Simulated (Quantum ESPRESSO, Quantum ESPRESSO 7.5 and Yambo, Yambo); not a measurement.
# InP (F-43m): Bethe-Salpeter spectra with Yambo

Aim: the absorption spectrum of InP (F-43m) with electron-hole interaction, and what each part of the kernel does.

Method: PBE and many-body steps on it, plane waves, in Quantum ESPRESSO 7.5 and Yambo 5.3.0.

Report form: the programs' logs are mostly left out.

### 1. Set-up

The structure is cubic, space group F-43m (No. 216). The conventional cell has a = 5.869 Å, b = 5.869 Å, c = 5.869 Å, α = 90.00°, β = 90.00°, γ = 90.00°. Nearest to In lie 4 P at 2.54 Å. P has 4 In at 2.54 Å nearest. Farther neighbours are not listed.

The cell and positions come from the Crystallography Open Database and are kept as given unless a step says otherwise.

### 2. Empty states on the mesh, 4×4×4 mesh, 127 bands

This step: Quantum ESPRESSO 7.5; DFT, PBE, plane waves, norm-conserving pseudopotentials.

The sums over transitions need many empty states on a uniform mesh; this step solves for them.

The input, pw.in:

```
&control
  calculation = 'nscf'
  prefix = 'x'
  outdir = 'o'
  pseudo_dir = 'pseudo'
/
&system
  ibrav = 0
  nat = 2
  ntyp = 2
  ecutwfc = 80.0
  nbnd = 127
  force_symmorphic = .true.
/
&electrons
  conv_thr = 1e-9
  electron_maxstep = 80
  diago_full_acc = .true.
  diago_thr_init = 5e-6
/
ATOMIC_SPECIES
  In 114.82 In.upf
  P 30.974 P.upf
CELL_PARAMETERS angstrom
  -0.0000000000 2.9343500000 2.9343500000
  2.9343500000 -0.0000000000 2.9343500000
  2.9343500000 2.9343500000 -0.0000000000
ATOMIC_POSITIONS crystal
  In 0.0000000000 0.0000000000 0.0000000000
  P 0.2500000000 0.2500000000 0.2500000000
K_POINTS automatic
  4 4 4 0 0 0
```

Launch:

```sh
> OMP_NUM_THREADS=1 mpirun -n 8 pw.x -nk 4 -in pw.in > pw.out
```

The job ended after 5.1 s (8 MPI ranks of Arm Neoverse V2, shared host; peak memory 0.54 GiB).

This step gave:

```
gap                                                           : 0.6864 eV
k of the valence top                                          : 0, 0, 0
k of the conduction bottom                                    : 0, 0, 0
least direct gap                                              : 0.6864 eV
k points computed                                             : 8
lowest point of the top converged band, above the valence top : 89.0312 eV
```

On this mesh the gap is 0.686 eV.

The density comes from a self-consistent run that is not shown.

### 3. Conversion and set-up

This step: Yambo 5.3.0; conversion and set-up on PBE, plane waves, norm-conserving pseudopotentials.

The states are converted to the many-body program's format and the q mesh is built.

Launch:

```sh
> (cd o/x.save; p2y > p2y.log; mv SAVE ../..); yambo > setup.log
```

### 4. Screening and self-energy, 4×4×4 mesh, 127 bands, screening to 163.3 eV

Now the one-shot GW correction: screening in the RPA, then the self-energy of the levels asked for.

This step: G0W0 on PBE, plane waves, norm-conserving pseudopotentials.

The input, gw1.in:

```
HF_and_locXC
gw0
dyson
ppa
em1d
rim_cut
RandQpts= 1000000
RandGvec= 1 RL
EXXRLvcs= 80 Ry
VXCRLvcs= 320 Ry
Chimod= "HARTREE"
% BndsRnXp
 1 | 127 |
%
NGsBlkXp= 12 Ry
% LongDrXp
 1 | 1 | 1 |
%
% GbndRnge
 1 | 127 |
%
DysSolver= "n"
ExtendOut
PPAPntXp= 27.21138 eV
% QPkrange
 1 | 1 | 12 | 15 |
%
```

Launch:

```sh
> OMP_NUM_THREADS=1 mpirun -n 8 yambo -F gw1.in -J gw1 -C gw1 > gw1.log
```

Numbers from this step:

```
G0W0 gap on the points computed              : 1.374 eV
starting gap on the mesh                     : 0.6864 eV
k of the valence top                         : 0, 0, 0
k of the conduction bottom                   : 0, 0, 0
least direct G0W0 gap on the computed points : 1.374 eV
```

The gap on the mesh goes from 0.69 eV to 1.37 eV, a correction of +0.69 eV.

The gap opens by 0.688 eV; the next steps shift the empty bands rigidly by 0.688 eV.

### 5. Empty states on the mesh, 4×4×4 mesh, 24 bands

This step: Quantum ESPRESSO 7.5; DFT, PBE, plane waves, norm-conserving pseudopotentials.

pw.in, as its differences from that of step 2:

```diff
@@ -11,3 +11,3 @@
   ecutwfc = 80.0
-  nbnd = 127
+  nbnd = 24
   force_symmorphic = .true.
```

Launch:

```sh
> OMP_NUM_THREADS=1 mpirun -n 8 pw.x -nk 4 -in pw.in > pw.out
```

Elapsed: 1.3 s, on 8 MPI ranks; peak memory 0.05 GiB.

This step gave:

| Property | Result |
| --- | --- |
| gap | 0.6864 eV |
| k of the valence top | 0, 0, 0 |
| k of the conduction bottom | 0, 0, 0 |
| least direct gap | 0.6864 eV |
| k points computed | 8 |
| lowest point of the top converged band, above the valence top | 13.91 eV |

On this mesh the gap is 0.686 eV.

### 6. Conversion and set-up

This step: Yambo 5.3.0; conversion and set-up on PBE, plane waves, norm-conserving pseudopotentials.

Launch:

```sh
> (cd o/x.save; p2y > p2y.log; mv SAVE ../..); yambo > setup.log
```

### 7. Excitons

Light makes an electron and a hole together. The Bethe-Salpeter equation adds their screened attraction and their exchange, in a window of bands around the gap.

This step: Bethe-Salpeter equation on PBE with a scissors shift, plane waves, norm-conserving pseudopotentials.

The input, bse3.in:

```
optics
bss
bse
em1s
dipoles
rim_cut
RandQpts= 1000000
RandGvec= 1 RL
Chimod= "HARTREE"
BSKmod= "SEX"
BSEmod= "resonant"
BSSmod= "d"
BSENGexx= 20 Ry
BSENGBlk= 4 Ry
% BSEQptR
 1 | 1 |
%
% BSEBands
 11 | 14 |
%
% BEnRange
 0 | 4 | eV
%
% BDmRange
 0.1 | 0.1 | eV
%
BEnSteps= 81
% BLongDir
 1 | 0 | 0 |
%
% BndsRnXs
 5 | 24 |
%
NGsBlkXs= 4 Ry
% LongDrXs
 1 | 1 | 1 |
%
% KfnQP_E
 0.688 | 1.0 | 1.0 |
%
WRbsWF
FFTGvecs= 36 Ry
```

Launch:

```sh
> OMP_NUM_THREADS=1 mpirun -n 8 yambo -F bse3.in -J bse3 -C bse3 > bse3.log
```

This step gave:

* transitions in the window: 192
* direct gap of the transition levels: 1.374 eV
* lowest state: 1.332 eV
* first strong exciton (over a fiftieth of the strongest listed): 1.332 eV
* binding of the lowest state below the direct gap: 0.04260 eV
* Coulomb term of one mesh cell: 0.06461 eV

The binding is 0.66 times the screened Coulomb term of one mesh cell (0.06 eV), so it is not shown settled.

The lowest state lies at 1.332 eV, 0.043 eV under the direct gap.

Lines within 3 meV are set at the lowest of them, and the highest group, which the list may cut short, is left out. Lines of the exciton spectrum (strongest = 100):

| position (eV) | lines merged | strength, relative |
| --- | --- | --- |
| 1.332 | 3 | 100 |
| 2.889 | 3 | 75 |
| 2.943 | 3 | 0.0 |
| 2.966 | 2 | 0.0 |
| 2.995 | 8 | 0.0 |

Field along x; broadening 0.1 eV; transition window only. Limits: finite bands, cutoff and mesh; mesh may overstate the screening; no spin-orbit coupling; coarse k mesh; exciton not shown settled in the k mesh. Table of ε₂ by photon energy; read off at these points:

| photon energy (eV) | BSE | no electron-hole interaction |
| --- | --- | --- |
| 0.00 | 0.833 | 0.709 |
| 0.10 | 0.958 | 0.811 |
| 0.20 | 1.11 | 0.937 |
| 0.30 | 1.32 | 1.10 |
| 0.45 | 1.75 | 1.44 |
| 0.55 | 2.18 | 1.77 |
| 0.65 | 2.80 | 2.24 |
| 0.75 | 3.75 | 2.94 |
| 0.85 | 5.31 | 4.06 |
| 0.95 | 8.11 | 5.98 |
| 1.10 | 19.4 | 13.0 |
| 1.20 | 44.7 | 27.2 |
| 1.30 | 111 | 70.3 |
| 1.35 | 119 | 103 |
| 1.40 | 84.1 | 102 |
| 1.50 | 32.5 | 42.6 |
| 1.60 | 15.6 | 18.4 |
| 1.75 | 7.42 | 7.82 |
| 1.85 | 5.35 | 5.32 |
| 1.95 | 4.28 | 4.02 |
| 2.05 | 3.76 | 3.33 |
| 2.15 | 3.61 | 2.99 |
| 2.25 | 3.81 | 2.90 |
| 2.40 | 4.97 | 3.22 |
| 2.50 | 6.83 | 3.84 |
| 2.60 | 10.9 | 5.05 |
| 2.70 | 21.1 | 7.48 |
| 2.80 | 52.1 | 13.1 |
| 2.90 | 91.6 | 28.6 |
| 3.05 | 29.7 | 73.0 |
| 3.15 | 17.1 | 53.3 |
| 3.25 | 9.13 | 24.1 |
| 3.35 | 5.68 | 11.4 |
| 3.45 | 4.07 | 6.72 |
| 3.55 | 3.22 | 4.61 |
| 3.70 | 2.65 | 3.21 |
| 3.80 | 2.56 | 2.81 |
| 3.90 | 2.68 | 2.67 |
| 4.00 | 3.07 | 2.75 |

### 8. Triplet (no exchange term)

bse4.in, as its differences from bse3.in of step 7:

```diff
@@ -12,3 +12,3 @@
 BSSmod= "d"
-BSENGexx= 20 Ry
+BSENGexx= 1 RL
 BSENGBlk= 4 Ry
```

Launch:

```sh
> OMP_NUM_THREADS=1 mpirun -n 8 yambo -F bse4.in -J bse4,bse3_W -C bse4 > bse4.log
```

The lowest triplet lies at 1.304 eV; without spin-orbit coupling triplets are dark, so no spectrum is read.

### 9. Empty states on the mesh, 6×6×6 mesh, 24 bands

This step: Quantum ESPRESSO 7.5; DFT, PBE, plane waves, norm-conserving pseudopotentials.

pw.in, as its differences from that of step 5:

```diff
@@ -31,2 +31,2 @@
 K_POINTS automatic
-  4 4 4 0 0 0
+  6 6 6 0 0 0
```

Launch:

```sh
> OMP_NUM_THREADS=1 mpirun -n 8 pw.x -nk 4 -in pw.in > pw.out
```

Wall time 1.7 s (8 MPI ranks); peak memory 0.05 GiB; 13 s of CPU time.

Numbers from this step:

```
gap                                                           : 0.6864 eV
k of the valence top                                          : 0, 0, 0
k of the conduction bottom                                    : 0, 0, 0
least direct gap                                              : 0.6864 eV
k points computed                                             : 16
lowest point of the top converged band, above the valence top : 13.91 eV
```

On this mesh the gap is 0.686 eV.

### 10. Conversion and set-up

This step: Yambo 5.3.0; conversion and set-up on PBE, plane waves, norm-conserving pseudopotentials.

Launch:

```sh
> (cd o/x.save; p2y > p2y.log; mv SAVE ../..); yambo > setup.log
```

### 11. k mesh (6×6×6)

This step: Bethe-Salpeter equation on PBE with a scissors shift, plane waves, norm-conserving pseudopotentials.

bse6.in, as its differences from bse4.in of step 8:

```diff
@@ -12,3 +12,3 @@
 BSSmod= "d"
-BSENGexx= 1 RL
+BSENGexx= 20 Ry
 BSENGBlk= 4 Ry
```

Launch:

```sh
> OMP_NUM_THREADS=1 mpirun -n 8 yambo -F bse6.in -J bse6 -C bse6 > bse6.log
```

Numbers from this step:

- transitions in the window: 648
- direct gap of the transition levels: 1.374 eV
- lowest state: 1.298 eV
- first strong exciton (over a fiftieth of the strongest listed): 1.298 eV
- binding of the lowest state below the direct gap: 0.07619 eV
- Coulomb term of one mesh cell: 0.09339 eV

The binding is 0.82 times the screened Coulomb term of one mesh cell (0.09 eV), so it is not shown settled.

The lowest state lies at 1.298 eV, 0.076 eV under the direct gap.

The ε₂ has structure finer than the step of the table below, so its rows give means over 0.2 eV, whole bins alone (the curve runs from 0 to 4 eV). Peaks (eV: height): BSE 1.30: 36.1, 2.65: 31.4, 3.00: 28.9, 3.70: 12.6; no electron-hole interaction 1.35: 30.6, 2.80: 21.2, 3.10: 27.4, 3.80: 11.0.

Field along x; broadening 0.1 eV; transition window only. Limits: finite bands, cutoff and mesh; no spin-orbit coupling; exciton not shown settled in the k mesh. Table of ε₂ by photon energy; means over each step:

| photon energy (eV) | BSE | no electron-hole interaction |
| --- | --- | --- |
| 0.2 | 0.422 | 0.340 |
| 0.4 | 0.588 | 0.460 |
| 0.6 | 0.902 | 0.676 |
| 0.8 | 1.64 | 1.14 |
| 1.0 | 4.23 | 2.49 |
| 1.2 | 20.2 | 9.77 |
| 1.4 | 19.9 | 24.7 |
| 1.6 | 4.42 | 6.49 |
| 1.8 | 2.13 | 2.25 |
| 2.0 | 1.81 | 1.49 |
| 2.2 | 2.41 | 1.53 |
| 2.4 | 5.46 | 2.38 |
| 2.6 | 22.1 | 7.05 |
| 2.8 | 19.3 | 17.8 |
| 3.0 | 23.5 | 17.3 |
| 3.2 | 7.77 | 17.8 |
| 3.4 | 3.91 | 4.90 |
| 3.6 | 7.48 | 4.25 |
| 3.8 | 9.11 | 9.02 |

### 12. Triplet (no exchange term)

bse7.in, as its differences from bse6.in of step 11:

```diff
@@ -12,3 +12,3 @@
 BSSmod= "d"
-BSENGexx= 20 Ry
+BSENGexx= 1 RL
 BSENGBlk= 4 Ry
```

Launch:

```sh
> OMP_NUM_THREADS=1 mpirun -n 8 yambo -F bse7.in -J bse7,bse6_W -C bse7 > bse7.log
```

The lowest triplet lies at 1.290 eV; without spin-orbit coupling triplets are dark, so no spectrum is read.

### 13. Empty states on the mesh, 8×8×8 mesh, 24 bands

This step: Quantum ESPRESSO 7.5; DFT, PBE, plane waves, norm-conserving pseudopotentials.

pw.in, as its differences from that of step 9:

```diff
@@ -31,2 +31,2 @@
 K_POINTS automatic
-  6 6 6 0 0 0
+  8 8 8 0 0 0
```

Launch:

```sh
> OMP_NUM_THREADS=1 mpirun -n 8 pw.x -nk 4 -in pw.in > pw.out
```

It took 2.8 s on 8 MPI ranks; peak memory 0.38 GiB.

Numbers from this step:

```yaml
gap: 0.6864 eV
k_of_the_valence_top: 0, 0, 0
k_of_the_conduction_bottom: 0, 0, 0
least_direct_gap: 0.6864 eV
k_points_computed: 29
lowest_point_of_the_top_converged_band_above_the_valence_top: 13.91 eV
```

On this mesh the gap is 0.686 eV.

### 14. Conversion and set-up

This step: Yambo 5.3.0; conversion and set-up on PBE, plane waves, norm-conserving pseudopotentials.

Launch:

```sh
> (cd o/x.save; p2y > p2y.log; mv SAVE ../..); yambo > setup.log
```

### 15. k mesh (8×8×8)

This step: Bethe-Salpeter equation on PBE with a scissors shift, plane waves, norm-conserving pseudopotentials.

bse9.in, as its differences from bse7.in of step 12:

```diff
@@ -12,3 +12,3 @@
 BSSmod= "d"
-BSENGexx= 1 RL
+BSENGexx= 20 Ry
 BSENGBlk= 4 Ry
```

Launch:

```sh
> OMP_NUM_THREADS=1 mpirun -n 8 yambo -F bse9.in -J bse9 -C bse9 > bse9.log
```

Numbers from this step:

| Item | Value |
| --- | --- |
| transitions in the window | 1536 |
| direct gap of the transition levels | 1.374 eV |
| lowest state | 1.290 eV |
| first strong exciton (over a fiftieth of the strongest listed) | 1.290 eV |
| binding of the lowest state below the direct gap | 0.08471 eV |
| Coulomb term of one mesh cell | 0.09974 eV |

The binding is 0.85 times the screened Coulomb term of one mesh cell (0.10 eV), so it is not shown settled.

The lowest state lies at 1.290 eV, 0.085 eV under the direct gap.

Field along x; broadening 0.1 eV; transition window only. Limits: finite bands, cutoff and mesh; no spin-orbit coupling; exciton not shown settled in the k mesh. Table of ε₂ by photon energy; read off at these points:

| photon energy (eV) | BSE | no electron-hole interaction |
| --- | --- | --- |
| 0.00 | 0.191 | 0.154 |
| 0.15 | 0.226 | 0.180 |
| 0.30 | 0.276 | 0.215 |
| 0.40 | 0.321 | 0.246 |
| 0.55 | 0.420 | 0.313 |
| 0.70 | 0.591 | 0.422 |
| 0.85 | 0.937 | 0.622 |
| 0.95 | 1.42 | 0.872 |
| 1.10 | 3.54 | 1.77 |
| 1.25 | 13.4 | 5.54 |
| 1.30 | 15.4 | 8.96 |
| 1.40 | 7.23 | 13.0 |
| 1.50 | 3.22 | 5.55 |
| 1.65 | 1.61 | 1.93 |
| 1.80 | 1.28 | 1.15 |
| 1.95 | 1.41 | 1.00 |
| 2.05 | 1.79 | 1.08 |
| 2.20 | 3.56 | 1.55 |
| 2.35 | 11.8 | 3.42 |
| 2.40 | 14.6 | 5.10 |
| 2.50 | 8.44 | 10.4 |
| 2.60 | 5.31 | 6.54 |
| 2.75 | 7.54 | 3.63 |
| 2.90 | 23.1 | 6.23 |
| 2.95 | 24.8 | 9.06 |
| 3.05 | 17.8 | 16.0 |
| 3.15 | 11.5 | 17.4 |
| 3.30 | 5.78 | 9.37 |
| 3.45 | 4.58 | 4.64 |
| 3.60 | 9.50 | 4.09 |
| 3.70 | 13.8 | 6.64 |
| 3.85 | 12.1 | 8.78 |
| 3.95 | 16.5 | 8.57 |
| 4.00 | 15.0 | 10.7 |

### 16. Triplet (no exchange term)

bse10.in, as its differences from bse9.in of step 15:

```diff
@@ -12,3 +12,3 @@
 BSSmod= "d"
-BSENGexx= 20 Ry
+BSENGexx= 1 RL
 BSENGBlk= 4 Ry
```

Launch:

```sh
> OMP_NUM_THREADS=1 mpirun -n 8 yambo -F bse10.in -J bse10,bse9_W -C bse10 > bse10.log
```

The lowest triplet lies at 1.286 eV; without spin-orbit coupling triplets are dark, so no spectrum is read.

### 17. Empty states on the mesh, 10×10×10 mesh, 24 bands

This step: Quantum ESPRESSO 7.5; DFT, PBE, plane waves, norm-conserving pseudopotentials.

pw.in, as its differences from that of step 13:

```diff
@@ -31,2 +31,2 @@
 K_POINTS automatic
-  8 8 8 0 0 0
+  10 10 10 0 0 0
```

Launch:

```sh
> OMP_NUM_THREADS=1 mpirun -n 8 pw.x -nk 4 -in pw.in > pw.out
```

Wall time 3.8 s (8 MPI ranks); peak memory 0.37 GiB.

This step gave:

- gap: 0.6864 eV
- k of the valence top: 0, 0, 0
- k of the conduction bottom: 0, 0, 0
- least direct gap: 0.6864 eV
- k points computed: 47
- lowest point of the top converged band, above the valence top: 13.91 eV

On this mesh the gap is 0.686 eV.

### 18. Conversion and set-up

This step: Yambo 5.3.0; conversion and set-up on PBE, plane waves, norm-conserving pseudopotentials.

Launch:

```sh
> (cd o/x.save; p2y > p2y.log; mv SAVE ../..); yambo > setup.log
```

(Part 1 of 2 ends here.)

[Paths, hosts, dates, memory and timing lines, banners, echoed tables and standing remarks are left out of the program output.]

[Logs are printed without paths, hosts, clocks, repeated set-up lines and the standing remarks that a program may print on its own settings, such as how far it seeks lower states.]

[Runs of the session that timed out or met a known fault of the program may be left out.]

[Hosts, paths, dates, database ids (printed as entryN), source tags and the programs' standing remarks are cut or masked in the printed files.]
